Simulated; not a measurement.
# Charge state +1 of V_O (site 1) in Li2TeO3 (C2/m)

Wanted: the geometry of V_O (site 1) at charge +1 in Li2TeO3 (C2/m), and the states that it brings. We take a cell of 48 host atoms with 1 O taken out.

Method: plane-wave PAW DFT, PBEsol; relaxation and single points of a defect supercell at fixed charge in a uniform background.

## Step 1: The starting structure

The cell holds 47 atoms: 16 Li, 8 Te and 23 O. Its edges and angles: a = 10.792 Å, b = 10.792 Å, c = 12.982 Å, α = 92.3°, β = 92.3°, γ = 123.5°. It derives from Li2TeO3 (space group C2/m). Vacuum lies along c. Nearest the centre at fractional (0.684, 0.684, 0.140): Te41 at 1.86 Å, Li38 at 1.91 Å, Li37 at 1.91 Å, O44 at 2.88 Å, O46 at 2.88 Å, O11 at 3.15 Å, O9 at 3.15 Å, Te5 at 3.30 Å. The cell carries charge +1.

Structure file:

```xyz
47
Lattice="5.1068 -9.5070 -0.0056 5.1068 9.5070 -0.0056 -1.0817 0.0000 12.9371" Properties=species:S:1:pos:R:3
Li    0.9685   -1.4951    0.9079
Li    0.9685    1.4951    0.9079
Li    3.0566   -1.4951   12.0236
Li    3.0566    1.4951   12.0236
Te    3.5622    0.0000    2.1586
Te    0.4629    0.0000   10.7729
O     2.2937    0.0000   11.1209
O     1.7314    0.0000    1.8107
O     4.1233   -1.4306    1.0863
O    -0.0982   -1.4306   11.8453
O     4.1233    1.4306    1.0863
O    -0.0982    1.4306   11.8453
Li    3.5219    3.2583    0.9051
Li    3.5219    6.2486    0.9051
Li    5.6099    3.2583   12.0208
Li    5.6099    6.2486   12.0208
Te    6.1155    4.7535    2.1558
Te    3.0163    4.7535   10.7701
O     4.8471    4.7535   11.1181
O     4.2848    4.7535    1.8079
O     6.6766    3.3229    1.0835
O     2.4552    3.3229   11.8425
O     6.6766    6.1841    1.0835
O     2.4552    6.1841   11.8425
Li    3.5219   -6.2486    0.9051
Li    3.5219   -3.2583    0.9051
Li    5.6099   -6.2486   12.0208
Li    5.6099   -3.2583   12.0208
Te    6.1155   -4.7535    2.1558
Te    3.0163   -4.7535   10.7701
O     4.8471   -4.7535   11.1181
O     4.2848   -4.7535    1.8079
O     6.6766   -6.1841    1.0835
O     2.4552   -6.1841   11.8425
O     6.6766   -3.3229    1.0835
O     2.4552   -3.3229   11.8425
Li    6.0753   -1.4951    0.9023
Li    6.0753    1.4951    0.9023
Li    8.1633   -1.4951   12.0181
Li    8.1633    1.4951   12.0181
Te    8.6689    0.0000    2.1530
Te    5.5697    0.0000   10.7673
O     7.4004    0.0000   11.1153
O     9.2300   -1.4306    1.0807
O     5.0086   -1.4306   11.8397
O     9.2300    1.4306    1.0807
O     5.0086    1.4306   11.8397
```

Known beforehand: the electronic dielectric constant, principal values (1.60, 2.10, 2.36), and the static one, principal values (1.80, 3.21, 4.27), computed on the host (DFPT, PBEsol, on the LDA cell), and a cell off the functional's own equilibrium shifts the ionic part.

The cell's shortest repeat is 10.2 Å.

The run is spin-polarised, with the moment locked to 1 μB.

## Step 2: Geometry, PBEsol

Random displacements of about 0.05 Å break the site symmetry at the start, so that the relaxation can reach a distorted minimum if there is one. Forces are taken at the zone centre alone. The cell holds 1 electron fewer than the neutral one, with a uniform background that keeps it neutral on the whole. The electron count is odd, so at least one spin is unpaired; this run locks the moment at 1 μB.

Input file qp1_M1.relax_smeared/input.yaml:

```yaml
crystal:
  lattice:
    - [2.55337514, -4.75348594, -0.00279077]
    - [2.55337514, 4.75348594, -0.00279077]
    - [-1.08167048, 0.0, 12.9371178]
  atoms:
    - { symbol: Li, position: [0.36180761, 0.04727223, 0.07026597] }
    - { symbol: Li, position: [0.04727223, 0.36180761, 0.07026597] }
    - { symbol: Li, position: [0.95272777, 0.63819239, 0.92973403] }
    - { symbol: Li, position: [0.63819239, 0.95272777, 0.92973403] }
    - { symbol: Te, position: [0.73294871, 0.73294871, 0.16717189] }
    - { symbol: Te, position: [0.26705129, 0.26705129, 0.83282811] }
    - { symbol: O, position: [0.63127908, 0.63127908, 0.85988175] }
    - { symbol: O, position: [0.36872092, 0.36872092, 0.14011825] }
    - { symbol: O, position: [0.97575306, 0.67479885, 0.08431991] }
    - { symbol: O, position: [0.32520115, 0.02424694, 0.91568009] }
    - { symbol: O, position: [0.67479885, 0.97575306, 0.08431991] }
    - { symbol: O, position: [0.02424694, 0.32520115, 0.91568009] }
  supercell: [2, 2, 1]
  defects: [{ vacancy: 43 }]
total_charge: 1
basis:
  ecutwfc: 280
  xc_grid: 2
hamiltonian:
  xc: pbesol
kpoints:
  mp_grid: { grid: [1, 1, 1] }
magnetization:
  spin_polarized: true
  initial_magnetization: 1
  spin_locking: { lock_magnetization: hard }
scf:
  occupations: { method: fermi_dirac, width: 0.01 }
  max_iter: 60
output:
  forces: true
  charged_corrections:
    epsilon: [[2.36, 0.0, -0.04], [0.0, 2.1, 0.0], [-0.04, 0.0, 1.6]]
    static_epsilon: [[4.27, 0.0, -0.11], [0.0, 3.21, 0.0], [-0.11, 0.0, 1.8]]
relax:
  f_tol: 0.01
  max_steps: 80
  random_displacement: { amplitude: 0.05, seed: 7 }
checkpoint:
  write: "../qp1_M1.relax_smeared.run"
  compress: false
  write_wavefunctions: true
  write_every: 100000
```

Launch:

```
dft run input.yaml --threads 4 --pin off --max-ram 7536MiB --backend cpu --events-out ev --progress --plain --runs-dir out
```

Numbers of over 12 decimals in the logs are rounded to 6 here.

Log:

```text
[... repeated set-up lines and file paths are left out, and long positions are rounded to six places ...]
Warning: basis.ecutwfc = 280 eV is below the records' recommended 420 eV, and the density's cutoff is lower with it unless basis.ecutrho_ratio is high enough to keep the records' density cutoff: compare with a run at a higher cutoff
Engine: dft, x86_64-unknown-linux-gnu
Pseudopotentials: kind: paw
Pseudopotential: Li, paw, valence charge 3, recommended cutoff 420 eV (normal), Li.paw
Pseudopotential: Te, paw, valence charge 16, recommended cutoff 420 eV (normal), Te.paw
Pseudopotential: O, paw, valence charge 6, recommended cutoff 420 eV (normal), O.paw
Functional definition: PBEsol
  exchange = pbesol_x
  correlation = pbesol_c
Crystal: 47 atoms, lattice volume = 1256.072 Å³
Basis set: ecut = 280 eV, 13377 PW (Γ), exchange–correlation on 120×120×144 points (8 copies of the dense FFT grid, shifted against one another)
Bands: 204, of which v1, the nominal top of the filled ones, is band 157 counted from 1 (156 counted from 0)
Symmetry: 1 space group operations
k-points: 1
Non-local potential: Li, projectors of the file, l = 0: 3, l = 1: 2, l = 2: 1
Non-local potential: Te, projectors of the file, l = 0: 2, l = 1: 2, l = 2: 2, l = 3: 2
Non-local potential: O, projectors of the file, l = 0: 2, l = 1: 2, l = 2: 1
PAW form: soft (Blöchl's): semilocal exchange-correlation on the pseudo side does not see the compensation charge
PAW frozen core: Te, regenerated for the run's functional, and the local potential with it (the file was generated under x = pbe(κ = 0.804, μ = 0.219515), c = pbe(β = 0.066725))
PAW frozen core: O, regenerated for the run's functional, and the local potential with it (the file was generated under x = pbe(κ = 0.804, μ = 0.219515), c = pbe(β = 0.066725))
PAW one-centre angular grid: Li, 110 points (default); XC on 64 Gauss nodes
PAW one-centre angular grid: Te, 590 points (default); XC on 64 Gauss nodes
PAW one-centre angular grid: O, 110 points (default); XC on 64 Gauss nodes
Initial density: superposition of atomic densities (neutral atoms scaled as one to the charged cell's electrons: chi_scale 0, normalization atom)
Starting moments: Σ|m| = 1 μB on 47 of 47 sites
Initial wavefunctions: pseudopotential atomic-orbital guess
Functional: x = pbesol(κ = 0.804, μ = 0.123457), c = pbesol(β = 0.046)
SCF iter   1: F=—  HF=-71419.233128 eV  |F-HF|=—  |Δ(HF+E_count)|=         —  Δρ=5.20e-2 (↑5.07e-2 ↓5.20e-2)  dr2=2.18e2  dr2_m=1.21e-1  M=1.000 μB ∫|m|=1.056 μB  β_m=0.30  ethr=3.10e-3  ⟨swp⟩=7.0  Hψ=1852  notcnv=0  defer=10
preconditioner: auto → Resta (q_TF=auto, 2.164 Å⁻¹)  ε∞=2.2  [insulator: Δε(μ)=2.264 eV  Ē_g=11.938 eV  σ=0.010 eV  W_gap=1.00  n_scr=216 (ndim 8)  ℏωp=13.0 eV  f_vac=0.443  D(μ)=0.00/eV (n_scr^D=0)  ε∞_Penn≈2.2  vacuum switching on, ρ_ref=1.0e-2 e/Å³]
spin=Collinear: Resta preconditioning applied to the charge; magnetization (m = ρ↑ − ρ↓) channel mixes plain (no charge-response kernel on spin).
SCF iter   2: F=—  HF=-71364.901904 eV  |F-HF|=—  |Δ(HF+E_count)|=    5.43e1  Δρ=1.93e-2 (↑1.89e-2 ↓1.93e-2)  dr2=3.07e1  dr2_m=8.08e-2  M=1.000 μB ∫|m|=1.057 μB  β_m=0.37  ethr=3.10e-3  ⟨swp⟩=4.0  Hψ=1001  notcnv=0  defer=78
SCF iter   3: F=—  HF=-71357.075048 eV  |F-HF|=—  |Δ(HF+E_count)|=    7.83e0  Δρ=1.17e-2 (↑1.16e-2 ↓1.17e-2)  dr2=3.28e0  dr2_m=4.25e-2  M=1.000 μB ∫|m|=1.059 μB  β_m=0.56  ethr=3.10e-3  ⟨swp⟩=3.0  Hψ=640  notcnv=0  defer=78
SCF iter   4: F=—  HF=-71356.538736 eV  |F-HF|=—  |Δ(HF+E_count)|=   5.36e-1  Δρ=2.91e-3 (↑2.91e-3 ↓2.82e-3)  dr2=6.31e-1  dr2_m=2.30e-3  M=1.000 μB ∫|m|=1.084 μB  β_m=0.62  ethr=1.05e-3  ⟨swp⟩=4.0  Hψ=597  notcnv=0  defer=78
SCF iter   5: F=—  HF=-71356.538426 eV  |F-HF|=—  |Δ(HF+E_count)|=   3.10e-4  Δρ=1.94e-3 (↑1.73e-3 ↓1.94e-3)  dr2=1.86e-1  dr2_m=9.19e-4  M=1.000 μB ∫|m|=1.080 μB  β_m=0.51  ethr=2.02e-4  ⟨swp⟩=4.0  Hψ=606  notcnv=0  defer=78
SCF iter   6: F=—  HF=-71356.516231 eV  |F-HF|=—  |Δ(HF+E_count)|=   2.22e-2  Δρ=6.23e-4 (↑4.86e-4 ↓6.23e-4)  dr2=2.24e-2  dr2_m=3.28e-4  M=1.000 μB ∫|m|=1.080 μB  β_m=0.66  ethr=5.93e-5  ⟨swp⟩=2.5  Hψ=576  notcnv=0  defer=78
SCF iter   7: F=—  HF=-71356.519945 eV  |F-HF|=—  |Δ(HF+E_count)|=   3.71e-3  Δρ=5.54e-4 (↑3.51e-4 ↓5.54e-4)  dr2=1.60e-2  dr2_m=2.84e-4  M=1.000 μB ∫|m|=1.082 μB  β_m=0.50  ethr=7.16e-6  ⟨swp⟩=6.0  Hψ=571  notcnv=0  defer=78
SCF iter   8: F=—  HF=-71356.518051 eV  |F-HF|=—  |Δ(HF+E_count)|=   1.89e-3  Δρ=2.06e-4 (↑1.05e-4 ↓2.06e-4)  dr2=2.86e-3  dr2_m=6.87e-5  M=1.000 μB ∫|m|=1.082 μB  β_m=0.52  ethr=5.10e-6  ⟨swp⟩=4.0  Hψ=543  notcnv=0  defer=78
SCF iter   9: F=—  HF=-71356.517683 eV  |F-HF|=—  |Δ(HF+E_count)|=   3.68e-4  Δρ=9.91e-5 (↑6.99e-5 ↓9.91e-5)  dr2=6.37e-4  dr2_m=1.24e-5  M=1.000 μB ∫|m|=1.082 μB  β_m=0.60  ethr=9.13e-7  ⟨swp⟩=2.0  Hψ=482  notcnv=0  defer=78
SCF iter  10: F=—  HF=-71356.517983 eV  |F-HF|=—  |Δ(HF+E_count)|=   3.00e-4  Δρ=4.16e-5 (↑3.62e-5 ↓4.16e-5)  dr2=8.50e-5  dr2_m=1.23e-6  M=1.000 μB ∫|m|=1.082 μB  β_m=0.51  ethr=2.04e-7  ⟨swp⟩=4.0  Hψ=607  notcnv=0  defer=78
SCF iter  11: F=—  HF=-71356.517973 eV  |F-HF|=—  |Δ(HF+E_count)|=   9.66e-6  Δρ=1.30e-5 (↑1.25e-5 ↓1.30e-5)  dr2=6.66e-6  dr2_m=1.31e-7  M=1.000 μB ∫|m|=1.082 μB  β_m=0.53  ethr=2.71e-8  ⟨swp⟩=2.0  Hψ=579  notcnv=0  defer=78
SCF iter  12: F=—  HF=-71356.517977 eV  |F-HF|=—  |Δ(HF+E_count)|=   3.55e-6  Δρ=4.93e-6 (↑4.73e-6 ↓4.93e-6)  dr2=8.71e-7  dr2_m=2.76e-8  M=1.000 μB ∫|m|=1.082 μB  β_m=0.50  ethr=7.99e-10  ⟨swp⟩=3.0  Hψ=970  notcnv=0
SCF iter  13: F=-71356.517977 eV  HF=-71356.517977 eV  |F-HF|=4.82e-8  |Δ(HF+E_count)|=   3.55e-7  Δρ=2.26e-6 (↑2.26e-6 ↓2.26e-6)  dr2=1.65e-7  dr2_m=7.00e-9  M=1.000 μB ∫|m|=1.082 μB  ethr=2.78e-10  ⟨swp⟩=3.0  Hψ=904  notcnv=0
SCF 1 converged in 13 iterations: F = -71356.517977 eV  dr2 = 1.65e-7
  greatest PAW one-centre occupation: 1.002 electrons in one spin orbital (limit 2), on the Te atom at site 4 (counted from 0), in its partial waves of l = 2
relax step   1: F+E_penalty+E_count = -71356.51797727 eV  Δ(F+E_penalty+E_count) = +0.000e0 eV  max|allowed force component| = 3.164e0 eV/Å  Δτ_max = 0.0000 Å  (13 SCF iters, dr2 threshold 2.50e-6 eV, accepted)
[... the SCF cycles and remarks between the steps are left out from here to the last step ...]
relax step   2: F+E_penalty+E_count = -71357.68373880 eV  Δ(F+E_penalty+E_count) = -1.166e0 eV  max|allowed force component| = 1.106e0 eV/Å  Δτ_max = 0.1805 Å  (8 SCF iters, dr2 threshold 1.00e-4 eV, accepted)
relax step   3: F+E_penalty+E_count = -71357.90886788 eV  Δ(F+E_penalty+E_count) = -2.251e-1 eV  max|allowed force component| = 3.172e-1 eV/Å  Δτ_max = 0.2000 Å  (8 SCF iters, dr2 threshold 7.65e-5 eV, accepted)
relax step   4: F+E_penalty+E_count = -71358.00919605 eV  Δ(F+E_penalty+E_count) = -1.003e-1 eV  max|allowed force component| = 1.268e-1 eV/Å  Δτ_max = 0.1162 Å  (9 SCF iters, dr2 threshold 8.27e-6 eV, accepted)
relax step   5: F+E_penalty+E_count = -71358.01956061 eV  Δ(F+E_penalty+E_count) = -1.036e-2 eV  max|allowed force component| = 2.361e-1 eV/Å  Δτ_max = 0.1757 Å  (10 SCF iters, dr2 threshold 1.32e-6 eV, accepted)
relax step   6: F+E_penalty+E_count = -71358.03003054 eV  Δ(F+E_penalty+E_count) = -1.047e-2 eV  max|allowed force component| = 5.338e-2 eV/Å  Δτ_max = 0.0901 Å  (8 SCF iters, dr2 threshold 8.91e-6 eV, accepted)
relax step   7: F+E_penalty+E_count = -71358.03048105 eV  Δ(F+E_penalty+E_count) = -4.505e-4 eV  max|allowed force component| = 2.222e-2 eV/Å  Δτ_max = 0.0090 Å  (8 SCF iters, dr2 threshold 1.78e-7 eV, accepted)
SCF iter   1: F=—  HF=-71358.030350 eV  |F-HF|=—  |Δ(HF+E_count)|=         —  Δρ=1.70e-4 (↑1.66e-4 ↓1.70e-4)  dr2=7.23e-4  dr2_m=6.12e-5  M=1.000 μB ∫|m|=1.077 μB  β_m=0.30  ethr=3.29e-6  ⟨swp⟩=5.5  Hψ=1109  notcnv=0  defer=57
SCF iter   2: F=—  HF=-71358.030312 eV  |F-HF|=—  |Δ(HF+E_count)|=   3.82e-5  Δρ=1.19e-4 (↑1.17e-4 ↓1.19e-4)  dr2=3.01e-4  dr2_m=3.47e-5  M=1.000 μB ∫|m|=1.077 μB  β_m=0.55  ethr=2.31e-7  ⟨swp⟩=1.5  Hψ=471  notcnv=0  defer=61
SCF iter   3: F=—  HF=-71358.030337 eV  |F-HF|=—  |Δ(HF+E_count)|=   2.45e-5  Δρ=5.04e-5 (↑4.71e-5 ↓5.04e-5)  dr2=9.71e-5  dr2_m=3.95e-6  M=1.000 μB ∫|m|=1.077 μB  β_m=0.49  ethr=9.61e-8  ⟨swp⟩=2.0  Hψ=565  notcnv=0  defer=61
SCF iter   4: F=—  HF=-71358.030605 eV  |F-HF|=—  |Δ(HF+E_count)|=   2.68e-4  Δρ=1.17e-5 (↑1.17e-5 ↓1.15e-5)  dr2=3.97e-6  dr2_m=5.71e-7  M=1.000 μB ∫|m|=1.077 μB  β_m=0.55  ethr=3.10e-8  ⟨swp⟩=2.0  Hψ=519  notcnv=0  defer=61
SCF iter   5: F=—  HF=-71358.030607 eV  |F-HF|=—  |Δ(HF+E_count)|=   1.61e-6  Δρ=7.68e-6 (↑6.87e-6 ↓7.68e-6)  dr2=2.20e-6  dr2_m=1.33e-7  M=1.000 μB ∫|m|=1.077 μB  β_m=0.52  ethr=1.27e-9  ⟨swp⟩=2.0  Hψ=527  notcnv=0  defer=61
SCF iter   6: F=—  HF=-71358.030607 eV  |F-HF|=—  |Δ(HF+E_count)|=   1.76e-7  Δρ=2.15e-6 (↑2.15e-6 ↓2.11e-6)  dr2=1.44e-7  dr2_m=1.35e-8  M=1.000 μB ∫|m|=1.077 μB  β_m=0.55  ethr=7.03e-10  ⟨swp⟩=2.0  Hψ=526  notcnv=0  defer=61
iter 7 did not close the SCF: its close was put off for a magnetic moment that had not settled (scf_convergence_deferred on its scf_iter line)
SCF iter   7: F=-71358.030607 eV  HF=-71358.030607 eV  |F-HF|=1.05e-8  |Δ(HF+E_count)|=   5.56e-8  Δρ=1.03e-6 (↑9.89e-7 ↓1.03e-6)  dr2=3.73e-8  dr2_m=2.08e-9  M=1.000 μB ∫|m|=1.077 μB  β_m=0.54  ethr=3.19e-11  ⟨swp⟩=4.0  Hψ=1011  notcnv=0
SCF iter   8: F=-71358.030607 eV  HF=-71358.030607 eV  |F-HF|=4.07e-10  |Δ(HF+E_count)|=   8.31e-9  Δρ=3.43e-7 (↑3.31e-7 ↓3.43e-7)  dr2=4.03e-9  dr2_m=2.74e-10  M=1.000 μB ∫|m|=1.077 μB  ethr=1.19e-11  ⟨swp⟩=1.0  Hψ=943  notcnv=0
SCF 8 converged in 8 iterations: F = -71358.030607 eV  dr2 = 4.03e-9
relax step   8: F+E_penalty+E_count = -71358.03060678 eV  Δ(F+E_penalty+E_count) = -1.257e-4 eV  max|allowed force component| = 6.238e-3 eV/Å  Δτ_max = 0.0111 Å  (8 SCF iters, accepted)
NSCF: frozen V_eff on 1 k-points
the band table was solved once a step of the walk had ended and its energy, with any forces and stress, was formed, with the checks that follow a solve (1834 applications of the Hamiltonian). They found nothing against the state; [...]
SCF converged after 8 iterations
Stability checked in part: among states of this total moment the steps that led to this state did not find it unstable. No probe was made; neither looks for a lower state of another moment (fixed_total_moment; see scf.lower_state_search)
Magnetization: 1.0000 μB (157.0000 up, 156.0000 down)
Absolute magnetization: 1.0810 μB (∫|ρ↑−ρ↓|, with the PAW one-centre terms)
Spin contamination: 0.0019 ħ² per cell (⟨S²⟩ above its minimum at these occupations)
Per-site moments (μB) at R_I (Å): [(0.00139258, 0.779369), (0.00139175, 0.779388), (-5.201253476136717e-6, 0.773287), [... 44 left out ...]
Free energy (F): -71358.030607 eV
Harris-Foulkes:  -71358.030607 eV  (|F-HF|=4.07e-10)
Internal energy: -71358.030607 eV  (E = F + TS)
E sigma→0 (E₀):  -71358.030607 eV
Fermi energy:    0.072838 (↑ 1.197242, ↓ -0.167242) eV
--- Per-component energies (eV) ---
  E_band       = -5764.440998
  E_kinetic    = 5953.343717
  E_local      = -81449.296823  (includes V_loc(G=0)·N_el)
  E_nonlocal   = -1973.691693
  E_hartree    = 39494.869321
  E_xc         = -2859.057467
  E_vxc        = -3237.687791  (∫ρ·V_xc dr)
  E_paw        = -40479.867049  (= ΣΔE_a)
  E_vpaw       = -4047.108112  (= ΣTr[D̂ρ^β])
  E_aug_tail   = 0.262180  (compensation charges beyond the density's cutoff)
  E_ewald      = 9951.597064
  E_core_change = 3.810143  (= ΣΔE_core)
  E_smearing   = -0.000000  (= −TS)
  E_closure    = -0.000000  (closes the sum)
  E_deformation_potential = 6.814598  (in the stress; not in F)
  Σ components = -71358.030607   (vs F -71358.030607, Δ=0.00e0)
--- Forces (eV/Å), atoms counted from 1 ---
  atom   1  Li     0.00029243     0.00032045    -0.00062859
  atom   2  Li     0.00024179    -0.00020533    -0.00082897
  [... 2 atoms left out ...]
  atom   5  Te     0.00002304     0.00078614     0.00043298
  [... 3 atoms left out ...]
  atom   9  O     -0.00020724    -0.00131378    -0.00022851
  [... 1 atom left out ...]
  atom  11  O      0.00078285     0.00081120     0.00017568
  [... 25 atoms left out ...]
  atom  37  Li     0.00034368     0.00063135     0.00048703
  atom  38  Li    -0.00067100    -0.00091192     0.00014752
  [... 2 atoms left out ...]
  atom  41  Te     0.00025038    -0.00058960     0.00310267
  [... 2 atoms left out ...]
  atom  44  O     -0.00173323    -0.00133461    -0.00100142
  atom  45  O     -0.00031858    -0.00115883     0.00222490
  atom  46  O     -0.00097498     0.00202250    -0.00176867
  atom  47  O     -0.00101613     0.00143948     0.00150117
  max |Σ_I F_I| component: 4.11e-4 eV/Å
--- Charged-cell corrections in eV (Makov–Payne, q = +1.000 e, ε = [[4.270, 0.000, -0.110], [0.000, 3.210, 0.000], [-0.110, 0.000, 1.800]]) ---
  F (periodic)     = -71358.030607  (uncorrected; the corrections below are reported, never added to it)
  E_corr1          = +0.548016  (monopole, q²α_M/2ε̄L, of the cell on which ε is isotropic)
  F Makov-Payne    = -71357.482591  (F + E_corr1; no measured alignment; for a localised charge, not one spread in a band: unchecked)
  no potential alignment in this run, which stands beside a crystal: run the host's input off dft write-host-input, and read the two finished runs by dft place-levels (neither reads a slab, a wire or a sheet, whose cell leaves a vacuum)
--- Band table (eV) ---
  k-point 0 ↑: bands = ["-43.2391", "-43.2377", "-42.5888", "-42.5826", [... 196 left out ...] "7.9771", "8.3132", "8.3808", "8.3963"]
  k-point 0 ↓: bands = ["-43.2364", "-43.2349", "-42.5865", "-42.5803", [... 196 left out ...] "8.0311", "8.3289", "8.4046", "8.4179"]
--- Relaxed structure (8 steps of the walk, 8 accepted, 0 SCFs on fresh bases) ---
  F+E_penalty+E_count = -71358.03060678 eV   max|allowed force component| = 6.238e-3 eV/Å
  atoms:
    - { symbol: Li, position: [0.184641, 0.025481, 0.065508] }
    - { symbol: Li, position: [0.026260, 0.183844, 0.065611] }
    [... 2 atoms left out ...]
    - { symbol: Te, position: [0.360430, 0.359577, 0.172139] }
    [... 3 atoms left out ...]
    - { symbol: O, position: [0.489610, 0.339745, 0.091006] }
    [... 1 atom left out ...]
    - { symbol: O, position: [0.340539, 0.488812, 0.091106] }
    [... 25 atoms left out ...]
    - { symbol: Li, position: [0.678914, 0.497734, 0.065125] }
    - { symbol: Li, position: [0.498578, 0.678171, 0.065289] }
    [... 2 atoms left out ...]
    - { symbol: Te, position: [0.867809, 0.866947, 0.161938] }
    [... 2 atoms left out ...]
    - { symbol: O, position: [0.989795, 0.836709, 0.082386] }
    - { symbol: O, position: [0.663882, 0.513617, 0.921973] }
    - { symbol: O, position: [0.837482, 0.988954, 0.082480] }
    - { symbol: O, position: [0.514551, 0.663120, 0.922157] }
```

The job ended after 61 s (4 threads of Intel Xeon Platinum 8259CL at 2.50GHz (Skylake/Cascade Lake), shared host; peak memory 1.2 GiB).

(Continued in part 2 of 2.)

[Logs are printed without paths, hosts, clocks, repeated set-up lines and the standing remarks that a program may print on its own settings, such as how far it seeks lower states.]

[Hosts, paths, dates, database ids (printed as entryN), source tags and the programs' standing remarks are cut or masked in the printed files.]

[A defect's name tells the site on which it was built; relaxed atoms can leave that site.]

[For some hosts the program warned that the k-mesh of the response run may be too coarse for force constants and the static dielectric constant; such warnings are not shown here.]
